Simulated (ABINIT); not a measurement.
# GaP (P6_3mc): one start, several treatments of the self-energy

How much does the gap of GaP (P6_3mc) depend on the approximation to the self-energy?

Calculated with ABINIT 10.8.3; LDA and many-body steps on it, plane waves.

### Step 1. Starting point

Symmetry: P6_3mc, No. 186, hexagonal system. Conventional cell: a = 3.842 Å, b = 3.842 Å, c = 6.333 Å, α = 90.00°, β = 90.00°, γ = 120.00°. Nearest to Ga lie 4 P at 2.36 to 2.37 Å. Nearest to P lie 4 Ga at 2.36 to 2.37 Å. Farther neighbours are not listed.

The cell and positions are those that the Materials Project relaxed with its own functionals (PBE, PBE+U or r2SCAN), kept fixed. This is not the form that GaP usually takes at ambient conditions.

### Step 2. Empty states on the mesh, 3×3×2 mesh, 150 bands

This step: ABINIT 10.8.3; DFT, LDA, plane waves, norm-conserving pseudopotentials.

The sums over transitions need many empty states on a uniform mesh; this step solves for them.

Contents of run.abi:

```
acell 3*1.0 Angstrom
rprim 
  3.841718884622 -0.000000000005 0.000000000000
  -1.920859442307 3.327026148284 0.000000000000
  0.000000000000 0.000000000000 6.332932730000
ntypat 2
znucl 31 15
natom 4
typat 1 1 2 2
xred 
  0.666666666667 0.333333333333 0.500054490000
  0.333333333333 0.666666666667 0.000054490000
  0.666666666667 0.333333333333 0.873945510000
  0.333333333333 0.666666666667 0.373945510000
pp_dirpath "pseudos"
pseudos "Ga.upf, P.upf"
ecut 45
ngkpt 3 3 2
nshiftk 1
shiftk 0 0 0
kptopt 1
chksymbreak 0
iscf -2
irdden 1
istwfk *1
nband 150
nbdbuf 12
tolwfr 1e-09
nstep 60
prtvol 0
indata_prefix "in"
outdata_prefix "out"
tmpdata_prefix "tmp"
```

Launch:

```console
> OMP_NUM_THREADS=1 mpirun -n 6 abinit run.abi > log
```

Numbers of over 12 decimals in the logs are rounded to 6 here.

Output:

```text
.Version 10.8.3 of ABINIT. v10.8.2 released Aug 2026.

 Symmetries : space group P6_3 m c (#186); Bravais hP (primitive hexag.)
[... echo of the input left out ...]
== DATASET  1 ==================================================================
-   mpi_nproc: 6, omp_nthreads: 1 (-1 if OMP is not activated)

--- !DatasetInfo
iteration_state: {dtset: 1, }
dimensions: {natom: 4, nkpt: 6, mband: 150, nsppol: 1, nspinor: 1, nspden: 1, mpw: 7893, }
cutoff_energies: {ecut:  45.0, pawecutdg:  -1.0, }
[...]
2.36454    2.39061    2.39080    2.40121    2.40379    2.40379    2.42725    2.42725
   2.43869    2.43869    2.52875    2.53634    2.55222    2.55223    2.55562    2.55562
   2.56823    2.56825    2.56833    2.59174    2.59239    2.59258
 prteigrs : prtvol=0 or 1, do not print more k-points.

== END DATASET(S) ==============================================================
================================================================================

 -outvars: echo values of variables after computation  --------
            nband         150
             nkpt           6
          spgroup         186
 [... the other variables as echoed above ...]

 Calculation completed.
```

It took 62 s on 6 MPI ranks of Intel Xeon Platinum 8488C (Sapphire Rapids), shared host; peak memory 0.67 GiB.

This step gave:

- gap: 1.189 eV
- k of the valence top: 0, 0, 0
- k of the conduction bottom: 0, 0, 0
- least direct gap: 1.189 eV
- k points computed: 6
- lowest point of the top converged band, above the valence top: 61.1824 eV

On this mesh the gap is 1.189 eV.

The density comes from a self-consistent run that is not shown.

### Step 3. Screening, 3×3×2 mesh, 138 bands, screening to 152.4 eV

The RPA dielectric matrix is built and inverted for each q.

This step: RPA screening on LDA, plane waves, norm-conserving pseudopotentials.

run.abi, as its differences from that of step 2:

```diff
@@ -22,10 +22,11 @@
 chksymbreak 0
-iscf -2
-irdden 1
 istwfk *1
-nband 150
-nbdbuf 12
-tolwfr 1e-09
-nstep 60
-prtvol 0
+occopt 1
+irdwfk 1
+optdriver 3
+nband 138
+ecuteps 5.6
+inclvkb 2
+awtr 1
+symchi 1
 indata_prefix "in"
```

Launch:

```console
> OMP_NUM_THREADS=1 mpirun -n 8 abinit run.abi > log
```

Output:

```text
.Version 10.8.3 of ABINIT. v10.8.2 released Aug 2026.

 Symmetries : space group P6_3 m c (#186); Bravais hP (primitive hexag.)
[... echo of the input left out ...]
== DATASET  1 ==================================================================
-   mpi_nproc: 8, omp_nthreads: 1 (-1 if OMP is not activated)

--- !DatasetInfo
iteration_state: {dtset: 1, }
dimensions: {natom: 4, nkpt: 6, mband: 138, nsppol: 1, nspinor: 1, nspden: 1, mpw: 7893, }
cutoff_energies: {ecut:  45.0, pawecutdg:  -1.0, }
electrons: {nelect:   5.20000000E+01, charge:   0.00000000E+00, occopt:   1.00000000E+00, tsmear:   1.00000000E-02, }

 SCREENING: Calculation of the susceptibility and dielectric matrices

 Based on a program developped by R.W. Godby, V. Olevano, G. Onida, and L. Reining.
 Incorporated in ABINIT by V. Olevano, G.-M. Rignanese, and M. Torrent.
.Using double precision arithmetic ; gwpc =  8

[... cell and pseudopotentials left out ...]
--------------------------------------------------------------------------------

 ==== K-mesh for the wavefunctions ====
 Number of points in the irreducible wedge :     6
[... list of points left out ...]
 Together with 12 symmetry operations and time-reversal symmetry
 yields    18 points in the full Brillouin Zone.

 ==== Q-mesh for the screening function ====
 Number of points in the irreducible wedge :     6
[... list of points left out ...]
 Together with 12 symmetry operations and time-reversal symmetry
 yields    18 points in the full Brillouin Zone.

 setmesh: FFT mesh size selected  =    25x   25x   50
          total number of points  =        31250

 vcoul_init : cutoff-mode = AUXILIARY_FUNCTION
 q-points for optical limit:   1
     1)      0.000010    0.000020    0.000030

- screening: taking advantage of time-reversal symmetry
- Maximum band index for partially occupied states nbvw = 26
- Remaining bands to be divided among processors   nbcw = 112
- Number of bands treated by each node ~14

 Number of electrons calculated from density =   52.0000; Expected =   52.0000
 average of density, n =  0.095196
 r_s =    1.3586
 omega_plasma =   29.7622 [eV]

 calculating chi0 at frequencies [eV] :
  1    0.000000E+00    0.000000E+00
  2    0.000000E+00    2.976224E+01

--------------------------------------------------------------------------------
  q-point number  1        q = ( 0.000000, 0.000000, 0.000000) [r.l.u.]
--------------------------------------------------------------------------------
[... chi0 elements left out ...]
 For q-point:  0.000010 0.000020 0.000030
  dielectric constant =  21.6333
  dielectric constant without local fields =  23.6218

  Average fulfillment of the sum rule on Im[epsilon] for q-point    1 :     38.22  [%]
[... wings left out ...]
  q-point number  2        q = ( 0.333333, 0.000000, 0.000000) [r.l.u.]
--------------------------------------------------------------------------------
[... chi0 elements left out ...]
  Average fulfillment of the sum rule on Im[epsilon] for q-point    2 :     40.45  [%]

 [... 4 further q-points ...]
```

Elapsed: 38 s, on 8 MPI ranks; peak memory 2.1 GiB; 4.9 min of CPU time.

This step gave:

```
ε∞ with local fields, on this mesh, along the program's q direction : 21.63
the same without local fields                                       : 23.62
plasma frequency                                                    : 29.76 eV
plane waves in the screening matrix                                 : 337
```

Local fields lower ε∞ by 8 %. On a Γ-centred mesh this coarse the value itself is usually too large, while a short band sum pulls it down.

### Step 4. G0W0, Godby-Needs plasmon pole

The self-energy is evaluated for the states that the input lists, and the levels follow from it, in one-shot runs by the linearised quasiparticle equation.

This step: G0W0 on LDA, plane waves, norm-conserving pseudopotentials.

run.abi, as its differences from that of step 3:

```diff
@@ -25,8 +25,15 @@
 irdwfk 1
-optdriver 3
+optdriver 4
 nband 138
+gwcalctyp 0
+ecutsigx 45
+symsigma 1
+nkptgw 1
+kptgw 
+  0.0000000000 0.0000000000 0.0000000000
+bdgw 
+  25 28
 ecuteps 5.6
-inclvkb 2
-awtr 1
-symchi 1
+irdscr 1
+ppmodel 1
 indata_prefix "in"
```

Output:

```text
.Version 10.8.3 of ABINIT. v10.8.2 released Aug 2026.

 Symmetries : space group P6_3 m c (#186); Bravais hP (primitive hexag.)
[... echo of the input left out ...]
== DATASET  1 ==================================================================
-   mpi_nproc: 8, omp_nthreads: 1 (-1 if OMP is not activated)

--- !DatasetInfo
iteration_state: {dtset: 1, }
dimensions: {natom: 4, nkpt: 6, mband: 138, nsppol: 1, nspinor: 1, nspden: 1, mpw: 7893, }
cutoff_energies: {ecut:  45.0, pawecutdg:  -1.0, }
electrons: {nelect:   5.20000000E+01, charge:   0.00000000E+00, occopt:   1.00000000E+00, tsmear:   1.00000000E-02, }

 SIGMA: Calculation of the GW corrections

 Based on a program developped by R.W. Godby, V. Olevano, G. Onida, and L. Reining.
 Incorporated in ABINIT by V. Olevano, G.-M. Rignanese, and M. Torrent.
.Using double precision arithmetic ; gwpc =  8

[... cell and pseudopotentials left out ...]
--------------------------------------------------------------------------------

 ==== K-mesh for the wavefunctions ====
 Number of points in the irreducible wedge :     6
[... list of points left out ...]
 Together with 12 symmetry operations and time-reversal symmetry
 yields    18 points in the full Brillouin Zone.

 ==== Q-mesh for screening function ====
 Number of points in the irreducible wedge :     6
[... list of points left out ...]
 Together with 12 symmetry operations and time-reversal symmetry
 yields    18 points in the full Brillouin Zone.

 vcoul_init : cutoff-mode = AUXILIARY_FUNCTION
 q-points for optical limit:   1
     1)      0.000010    0.000020    0.000030
 setmesh: FFT mesh size selected  =    45x   45x   80
          total number of points  =       162000

 Number of electrons calculated from density =   52.0000; Expected =   52.0000
 average of density, n =  0.095196
 r_s =    1.3586
 omega_plasma =   29.7622 [eV]

 === KS Band Gaps ===
  >>>> For spin  1
   Minimum direct gap =   1.1884 [eV], located at k-point      :   0.0000  0.0000  0.0000
   Fundamental gap    =   1.1884 [eV], Top of valence bands at :   0.0000  0.0000  0.0000
                                       Bottom of conduction at :   0.0000  0.0000  0.0000
 SIGMA fundamental parameters:
 PLASMON POLE MODEL  1
 number of plane-waves for SigmaX                 7825
 number of plane-waves for SigmaC and W            337
 number of plane-waves for wavefunctions          7825
 number of bands                                   138
 number of independent spin polarizations            1
 number of spinorial components                      1
 number of k-points in IBZ                           6
 number of q-points in IBZ                           6
 number of symmetry operations                      12
 number of k-points in BZ                           18
 number of q-points in BZ                           18
 number of frequencies for dSigma/dE                 9
 frequency step for dSigma/dE [eV]                0.25
 number of omega for Sigma on real axis              0
 max omega for Sigma on real axis  [eV]           0.00
 zcut for avoiding poles [eV]                     0.10

 EPSILON^-1 parameters (SCR file):
 dimension of the eps^-1 matrix on file            337
 dimension of the eps^-1 matrix used               337
 number of plane-waves for wavefunctions          7825
 number of bands                                   138
 number of q-points in IBZ                           6
 number of frequencies                               2
 number of real frequencies                          1
 number of imag frequencies                          1

 matrix elements of self-energy operator (all in [eV])

 Perturbative Calculation

--- !SelfEnergy_ee
iteration_state: {dtset: 1, }
kpoint     : [   0.000,    0.000,    0.000, ]
spin       : 1
KS_gap     :    1.188
QP_gap     :    2.199
Delta_QP_KS:    1.010
data: !SigmaeeData |
     Band     E0 <VxcDFT>   SigX SigC(E0)      Z dSigC/dE  Sig(E)    E-E0       E
       25   5.178 -13.249 -15.208   1.462   0.782  -0.279 -13.637  -0.388   4.790
       26   5.178 -13.249 -15.208   1.462   0.782  -0.279 -13.637  -0.388   4.790
       27   6.366 -12.238  -7.446  -4.012   0.797  -0.254 -11.616   0.622   6.988
       28   6.783 -13.132  -8.164  -4.090   0.790  -0.266 -12.439   0.693   7.476

== END DATASET(S) ==============================================================
================================================================================

 -outvars: echo values of variables after computation  --------
           etotal      0.0000000000E+00
            nband         138
             nkpt           6
          spgroup         186
 [... the other variables as echoed above ...]

 Calculation completed.
```

Wall time 8.2 s (8 MPI ranks); peak memory 1.5 GiB; 60 s of CPU time.

This step gave:

```yaml
g0w0_gap_on_the_points_computed: 2.198 eV
starting_gap_on_the_mesh: 1.189 eV
k_of_the_valence_top: 0, 0, 0
k_of_the_conduction_bottom: 0, 0, 0
z_at_the_valence_top: 0.782
z_at_the_conduction_bottom: 0.797
least_direct_g0w0_gap_on_the_computed_points: 2.198 eV
```

The gap on the mesh goes from 1.19 eV to 2.20 eV, a correction of +1.01 eV.

### Step 5. G0W0, Hybertsen-Louie plasmon pole

run.abi, as its differences from that of step 4:

```diff
@@ -37,3 +37,3 @@
 irdscr 1
-ppmodel 1
+ppmodel 2
 indata_prefix "in"
```

Output:

```text
.Version 10.8.3 of ABINIT. v10.8.2 released Aug 2026.

 Symmetries : space group P6_3 m c (#186); Bravais hP (primitive hexag.)
[... echo of the input left out ...]
== DATASET  1 ==================================================================
-   mpi_nproc: 8, omp_nthreads: 1 (-1 if OMP is not activated)

--- !DatasetInfo
iteration_state: {dtset: 1, }
dimensions: {natom: 4, nkpt: 6, mband: 138, nsppol: 1, nspinor: 1, nspden: 1, mpw: 7893, }
cutoff_energies: {ecut:  45.0, pawecutdg:  -1.0, }
electrons: {nelect:   5.20000000E+01, charge:   0.00000000E+00, occopt:   1.00000000E+00, tsmear:   1.00000000E-02, }

 SIGMA: Calculation of the GW corrections

 Based on a program developped by R.W. Godby, V. Olevano, G. Onida, and L. Reining.
 Incorporated in ABINIT by V. Olevano, G.-M. Rignanese, and M. Torrent.
.Using double precision arithmetic ; gwpc =  8

[... cell and pseudopotentials left out ...]
--------------------------------------------------------------------------------

 ==== K-mesh for the wavefunctions ====
 Number of points in the irreducible wedge :     6
[... list of points left out ...]
 Together with 12 symmetry operations and time-reversal symmetry
 yields    18 points in the full Brillouin Zone.

 ==== Q-mesh for screening function ====
 Number of points in the irreducible wedge :     6
[... list of points left out ...]
 Together with 12 symmetry operations and time-reversal symmetry
 yields    18 points in the full Brillouin Zone.

 vcoul_init : cutoff-mode = AUXILIARY_FUNCTION
 q-points for optical limit:   1
     1)      0.000010    0.000020    0.000030
 setmesh: FFT mesh size selected  =    45x   45x   80
          total number of points  =       162000

 Number of electrons calculated from density =   52.0000; Expected =   52.0000
[...]
number of k-points in IBZ                           6
 number of q-points in IBZ                           6
 number of symmetry operations                      12
 number of k-points in BZ                           18
 number of q-points in BZ                           18
 number of frequencies for dSigma/dE                 9
 frequency step for dSigma/dE [eV]                0.25
 number of omega for Sigma on real axis              0
 max omega for Sigma on real axis  [eV]           0.00
 zcut for avoiding poles [eV]                     0.10

 EPSILON^-1 parameters (SCR file):
 dimension of the eps^-1 matrix on file            337
 dimension of the eps^-1 matrix used               337
 number of plane-waves for wavefunctions          7825
 number of bands                                   138
 number of q-points in IBZ                           6
 number of frequencies                               2
 number of real frequencies                          1
 number of imag frequencies                          1

 matrix elements of self-energy operator (all in [eV])

 Perturbative Calculation

--- !SelfEnergy_ee
iteration_state: {dtset: 1, }
kpoint     : [   0.000,    0.000,    0.000, ]
spin       : 1
KS_gap     :    1.188
QP_gap     :    2.190
Delta_QP_KS:    1.002
data: !SigmaeeData |
     Band     E0 <VxcDFT>   SigX SigC(E0)      Z dSigC/dE  Sig(E)    E-E0       E
       25   5.178 -13.249 -15.208   0.981   0.855  -0.170 -14.085  -0.835   4.342
       26   5.178 -13.249 -15.208   0.981   0.855  -0.170 -14.085  -0.835   4.342
       27   6.366 -12.238  -7.446  -4.598   0.857  -0.166 -12.072   0.166   6.533
       28   6.783 -13.132  -8.164  -4.637   0.859  -0.164 -12.848   0.284   7.067

== END DATASET(S) ==============================================================
================================================================================

 -outvars: echo values of variables after computation  --------
           etotal      0.0000000000E+00
            nband         138
             nkpt           6
          spgroup         186
 [... the other variables as echoed above ...]

 Calculation completed.
```

Elapsed: 7.8 s, on 8 MPI ranks; peak memory 1.4 GiB.

This step gave:

```yaml
g0w0_gap_on_the_points_computed: 2.191 eV
starting_gap_on_the_mesh: 1.189 eV
k_of_the_valence_top: 0, 0, 0
k_of_the_conduction_bottom: 0, 0, 0
z_at_the_valence_top: 0.855
z_at_the_conduction_bottom: 0.857
least_direct_g0w0_gap_on_the_computed_points: 2.191 eV
```

Against G0W0 in ABINIT (3×3×2 mesh, 138 bands, screening to 152.4 eV, Godby-Needs plasmon pole), the gap moves by −0.007 eV.

### Step 6. G0W0, von der Linden-Horsch plasmon pole

run.abi, as its differences from that of step 5:

```diff
@@ -37,3 +37,3 @@
 irdscr 1
-ppmodel 2
+ppmodel 3
 indata_prefix "in"
```

Output:

```text
.Version 10.8.3 of ABINIT. v10.8.2 released Aug 2026.

 Symmetries : space group P6_3 m c (#186); Bravais hP (primitive hexag.)
[... echo of the input left out ...]
== DATASET  1 ==================================================================
-   mpi_nproc: 8, omp_nthreads: 1 (-1 if OMP is not activated)

--- !DatasetInfo
iteration_state: {dtset: 1, }
dimensions: {natom: 4, nkpt: 6, mband: 138, nsppol: 1, nspinor: 1, nspden: 1, mpw: 7893, }
cutoff_energies: {ecut:  45.0, pawecutdg:  -1.0, }
[...]
26   5.178 -13.249 -15.208   0.976   0.844  -0.185 -14.079  -0.829   4.349
       27   6.366 -12.238  -7.446  -4.475   0.860  -0.163 -11.965   0.273   6.639
       28   6.783 -13.132  -8.164  -4.589   0.853  -0.172 -12.809   0.323   7.106

== END DATASET(S) ==============================================================
================================================================================

 -outvars: echo values of variables after computation  --------
           etotal      0.0000000000E+00
            nband         138
             nkpt           6
          spgroup         186
 [... the other variables as echoed above ...]

 Calculation completed.
```

It took 9.4 s on 8 MPI ranks; peak memory 1.4 GiB.

This step gave:

```
G0W0 gap on the points computed              : 2.29 eV
starting gap on the mesh                     : 1.189 eV
k of the valence top                         : 0, 0, 0
k of the conduction bottom                   : 0, 0, 0
least direct G0W0 gap on the computed points : 2.29 eV
```

Against G0W0 in ABINIT (3×3×2 mesh, 138 bands, screening to 152.4 eV, Godby-Needs plasmon pole), the gap moves by +0.092 eV.

### Step 7. G0W0, Engel-Farid plasmon pole

run.abi, as its differences from that of step 6:

```diff
@@ -37,3 +37,3 @@
 irdscr 1
-ppmodel 3
+ppmodel 4
 indata_prefix "in"
```

Output:

```text
.Version 10.8.3 of ABINIT. v10.8.2 released Aug 2026.

 Symmetries : space group P6_3 m c (#186); Bravais hP (primitive hexag.)
[... echo of the input left out ...]
== DATASET  1 ==================================================================
-   mpi_nproc: 8, omp_nthreads: 1 (-1 if OMP is not activated)

--- !DatasetInfo
iteration_state: {dtset: 1, }
dimensions: {natom: 4, nkpt: 6, mband: 138, nsppol: 1, nspinor: 1, nspden: 1, mpw: 7893, }
cutoff_energies: {ecut:  45.0, pawecutdg:  -1.0, }
[...]
26   5.178 -13.249 -15.208   1.286   0.789  -0.268 -13.780  -0.530   4.647
       27   6.366 -12.238  -7.446  -4.191   0.804  -0.244 -11.755   0.483   6.850
       28   6.783 -13.132  -8.164  -4.346   0.799  -0.252 -12.636   0.496   7.279

== END DATASET(S) ==============================================================
================================================================================

 -outvars: echo values of variables after computation  --------
           etotal      0.0000000000E+00
            nband         138
             nkpt           6
          spgroup         186
 [... the other variables as echoed above ...]

 Calculation completed.
```

It took 6.5 s on 8 MPI ranks; peak memory 1.4 GiB.

This step gave:

```yaml
g0w0_gap_on_the_points_computed: 2.203 eV
starting_gap_on_the_mesh: 1.189 eV
k_of_the_valence_top: 0, 0, 0
k_of_the_conduction_bottom: 0, 0, 0
least_direct_g0w0_gap_on_the_computed_points: 2.203 eV
```

Against G0W0 in ABINIT (3×3×2 mesh, 138 bands, screening to 152.4 eV, Godby-Needs plasmon pole), the gap moves by +0.005 eV.

(Continued in part 2 of 2.)

[Paths, hosts, dates, memory and timing lines, banners, echoed tables and standing remarks are left out of the program output.]

[Logs are printed without paths, hosts, clocks, repeated set-up lines and the standing remarks that a program may print on its own settings, such as how far it seeks lower states.]

[Runs of the session that timed out or met a known fault of the program may be left out.]

[Hosts, paths, dates, database ids (printed as entryN), source tags and the programs' standing remarks are cut or masked in the printed files.]

[G0W0 gaps are taken among the corrected bands and points alone; a level outside them can change the order at an edge.]

[Where the unnamed code stands beside ABINIT at settings called matched, ABINIT's density can come from a denser mesh and the files from another edition; pairs whose starting gaps differed by over 0.03 eV were left out, so agreement reads better than it is.]
